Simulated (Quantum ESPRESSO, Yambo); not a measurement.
# Excitons of BeTe (F-43m): kernels and approximations, part 2 of 2

Aim: the absorption spectrum of BeTe (F-43m) with electron-hole interaction, and what each part of the kernel does.

Quantum ESPRESSO 7.5 and Yambo 5.3.0; PBE and many-body steps on it, plane waves. Known limits of the many-body steps: not at the basis limit; coarse k mesh; bindings not settled in the k mesh.

So far. Step 8 (Finite momentum (q 3)): The lowest state lies at 3.450 eV.

**10. Window without empty bands**

bse8.in reads:

```
optics
bss
bse
em1s
dipoles
rim_cut
RandQpts= 1000000
RandGvec= 1 RL
Chimod= "HARTREE"
BSKmod= "SEX"
BSEmod= "resonant"
BSSmod= "d"
BSENGexx= 30 Ry
BSENGBlk= 6 Ry
% BSEQptR
 1 | 1 |
%
% BSEBands
 27 | 28 |
%
% BEnRange
 0 | 7 | eV
%
% BDmRange
 0.1 | 0.1 | eV
%
BEnSteps= 141
% BLongDir
 1 | 0 | 0 |
%
% BndsRnXs
 1 | 122 |
%
NGsBlkXs= 6 Ry
% LongDrXs
 1 | 1 | 1 |
%
% KfnQP_E
 1.004 | 1.0 | 1.0 |
%
WRbsWF
```

Launch:

```bash
OMP_NUM_THREADS=2 mpirun -n 2 yambo -F bse8.in -J bse8,bse3_W -C bse8 > bse8.log
```

The run stopped with an error.

The program's words: [ERROR] STOP signal received while in[08.01.01] Transition pre-analysis @q1 [ERROR] The whole BSE has zero dimension !

The fault put into this input: window without empty bands.

**11. Empty states on the mesh, 6×6×6 mesh, 80 bands**

This step: Quantum ESPRESSO 7.5; DFT, PBE with spin-orbit coupling, plane waves, norm-conserving pseudopotentials.

pw.in reads:

```
&control
  calculation = 'nscf'
  prefix = 'x'
  outdir = 'o'
  pseudo_dir = 'pseudo'
/
&system
  ibrav = 0
  nat = 2
  ntyp = 2
  ecutwfc = 88.0
  nbnd = 80
  force_symmorphic = .true.
  noncolin = .true.
  lspinorb = .true.
/
&electrons
  conv_thr = 1e-9
  electron_maxstep = 80
  diago_full_acc = .true.
  diago_thr_init = 5e-6
/
ATOMIC_SPECIES
  Be 9.012 Be.upf
  Te 127.6 Te.upf
CELL_PARAMETERS angstrom
  -0.0000000000 2.8314587876 2.8314587876
  2.8314587876 0.0000000000 2.8314587876
  2.8314587876 2.8314587876 0.0000000000
ATOMIC_POSITIONS crystal
  Be 0.0000000000 0.0000000000 0.0000000000
  Te 0.7500000000 0.7500000000 0.7500000000
K_POINTS automatic
  6 6 6 0 0 0
```

Launch:

```bash
OMP_NUM_THREADS=1 mpirun -n 4 pw.x -nk 4 -in pw.in > pw.out
```

Run time: 23 s. Hardware: 4 MPI ranks; peak memory 0.46 GiB.

Numbers from this step:

| Quantity | Value |
| --- | --- |
| gap | 1.734 eV |
| k of the valence top | 0, 0, 0 |
| k of the conduction bottom | 0, -0.5, -0.5 |
| least direct gap | 3.320 eV |
| k points computed | 16 |
| lowest point of the top converged band, above the valence top | 31.42 eV |

On this mesh the gap is 1.734 eV.

**12. Conversion and set-up**

This step: Yambo 5.3.0; conversion and set-up on PBE with spin-orbit coupling, plane waves, norm-conserving pseudopotentials.

Launch:

```bash
(cd o/x.save; p2y > p2y.log; mv SAVE ../..); yambo > setup.log
```

**13. k mesh (6×6×6)**

This step: Bethe-Salpeter equation on PBE with a scissors shift with spin-orbit coupling, plane waves, norm-conserving pseudopotentials.

bse10.in, as its differences from bse8.in of step 10:

```diff
@@ -13,3 +13,3 @@
 BSENGexx= 30 Ry
-BSENGBlk= 6 Ry
+BSENGBlk= 4 Ry
 % BSEQptR
@@ -18,3 +18,3 @@
 % BSEBands
- 27 | 28 |
+ 25 | 34 |
 %
@@ -31,5 +31,5 @@
 % BndsRnXs
- 1 | 122 |
+ 1 | 80 |
 %
-NGsBlkXs= 6 Ry
+NGsBlkXs= 4 Ry
 % LongDrXs
```

Launch:

```bash
OMP_NUM_THREADS=2 mpirun -n 2 yambo -F bse10.in -J bse10 -C bse10 > bse10.log
```

This step gave:

```yaml
transitions_in_the_window: 5184
direct_gap_of_the_transition_levels: 4.324 eV
lowest_state: 4.074 eV
first_strong_exciton_over_a_fiftieth_of_the_strongest_listed: 4.081 eV
binding_of_the_lowest_state_below_the_direct_gap: 0.2497 eV
coulomb_term_of_one_mesh_cell: 0.2586 eV
```

The binding is 0.97 times the screened Coulomb term of one mesh cell (0.26 eV), so it is not shown settled.

The lowest state lies at 4.074 eV, 0.250 eV under the direct gap.

The window of bands is narrower than in the first exciton run, so this row is not like for like with it.

**14. The runs together**

| run | mesh | transitions | broadening (eV) | direct gap (eV) | lowest state (eV) | binding (eV) | mesh cell's term (eV) | tallest peak (eV) | height |
| --- | --- | --- | --- | --- | --- | --- | --- | --- | --- |
| excitons | 4×4×4 | 3072 | 0.1 | 4.324 | 3.976 | 0.347 | 0.315 | 5.50 | 41.9 |
| beyond Tamm-Dancoff | 4×4×4 | 1536 | 0.1 | 4.324 | 4.000 | 0.323 | 0.315 | 5.50 | 39.6 |
| finite momentum (q 2) | 4×4×4 | 1536 | 0.1 | - | 3.668 | - | - | 6.40 | 11.3 |
| finite momentum (q 3) | 4×4×4 | 1536 | 0.1 | - | 3.450 | - | - | 5.70 | 0.942 |
| RPA with local fields (no direct term) | 4×4×4 | 3072 | 0.1 | 4.324 | - | - | - | 6.05 | 63.2 |
| k mesh (6×6×6) | 6×6×6 | 5184 | 0.1 | 4.324 | 4.074 | 0.250 | 0.259 | 5.30 | 30.2 |

**15. Outcome**

| Property | Result |
| --- | --- |
| excitons | lowest state 3.976 eV (not settled in the k mesh) |
| beyond Tamm-Dancoff | lowest state 4.000 eV (not settled in the k mesh) |
| finite momentum (q 2) | lowest state 3.668 eV (not settled in the k mesh) |
| finite momentum (q 3) | lowest state 3.450 eV (not settled in the k mesh) |
| RPA with local fields (no direct term) | tallest peak 6.0 eV |
| k mesh (6×6×6) | lowest state 4.074 eV (not settled in the k mesh) |

On the 4×4×4 mesh the lowest exciton lies at 3.976 eV, 0.347 eV below the direct gap; one cell of the mesh carries a screened Coulomb term of 0.31 eV, so this binding is not shown settled. That state is dark or weak; the first strong one lies at 4.009 eV. Bindings below are those of the lowest state. Beyond Tamm-Dancoff, against «excitons (4×4×4)»: the lowest state moves by +0.024 eV (keys changed: BSEBands, BSEmod, BEnRange, BEnSteps and the band window). Finite momentum (q 2), against «excitons (4×4×4)»: the lowest state moves by −0.309 eV (keys changed: BSEBands, BSEQptR, BEnRange, BEnSteps and the band window). Finite momentum (q 3), against «excitons (4×4×4)»: the lowest state moves by −0.527 eV (keys changed: BSEBands, BSEQptR, BEnRange, BEnSteps and the band window). RPA with local fields (no direct term), against «excitons (4×4×4)»: the tallest peak goes from 5.50 eV to 6.05 eV (keys changed: BSKmod, BSSmod and BSHayTrs). k mesh (6×6×6), against «excitons (4×4×4)»: the lowest state moves by +0.097 eV (keys changed: BndsRnXs, NGsBlkXs, BSEBands, BSENGBlk, BEnRange, BEnSteps, the mesh and the band window). Lines within a few meV of each other can be one level split by numerical noise, or distinct levels. Screening is static and electronic alone, and only transitions inside the band window count. The 4×4×4 mesh is coarse for this cell, which bears on the long-range parts of exchange and screening.

[Paths, hosts, dates, memory and timing lines, banners, echoed tables and standing remarks are left out of the program output.]

[Logs are printed without paths, hosts, clocks, repeated set-up lines and the standing remarks that a program may print on its own settings, such as how far it seeks lower states.]

[Runs of the session that timed out or met a known fault of the program may be left out.]

[Hosts, paths, dates, database ids (printed as entryN), source tags and the programs' standing remarks are cut or masked in the printed files.]
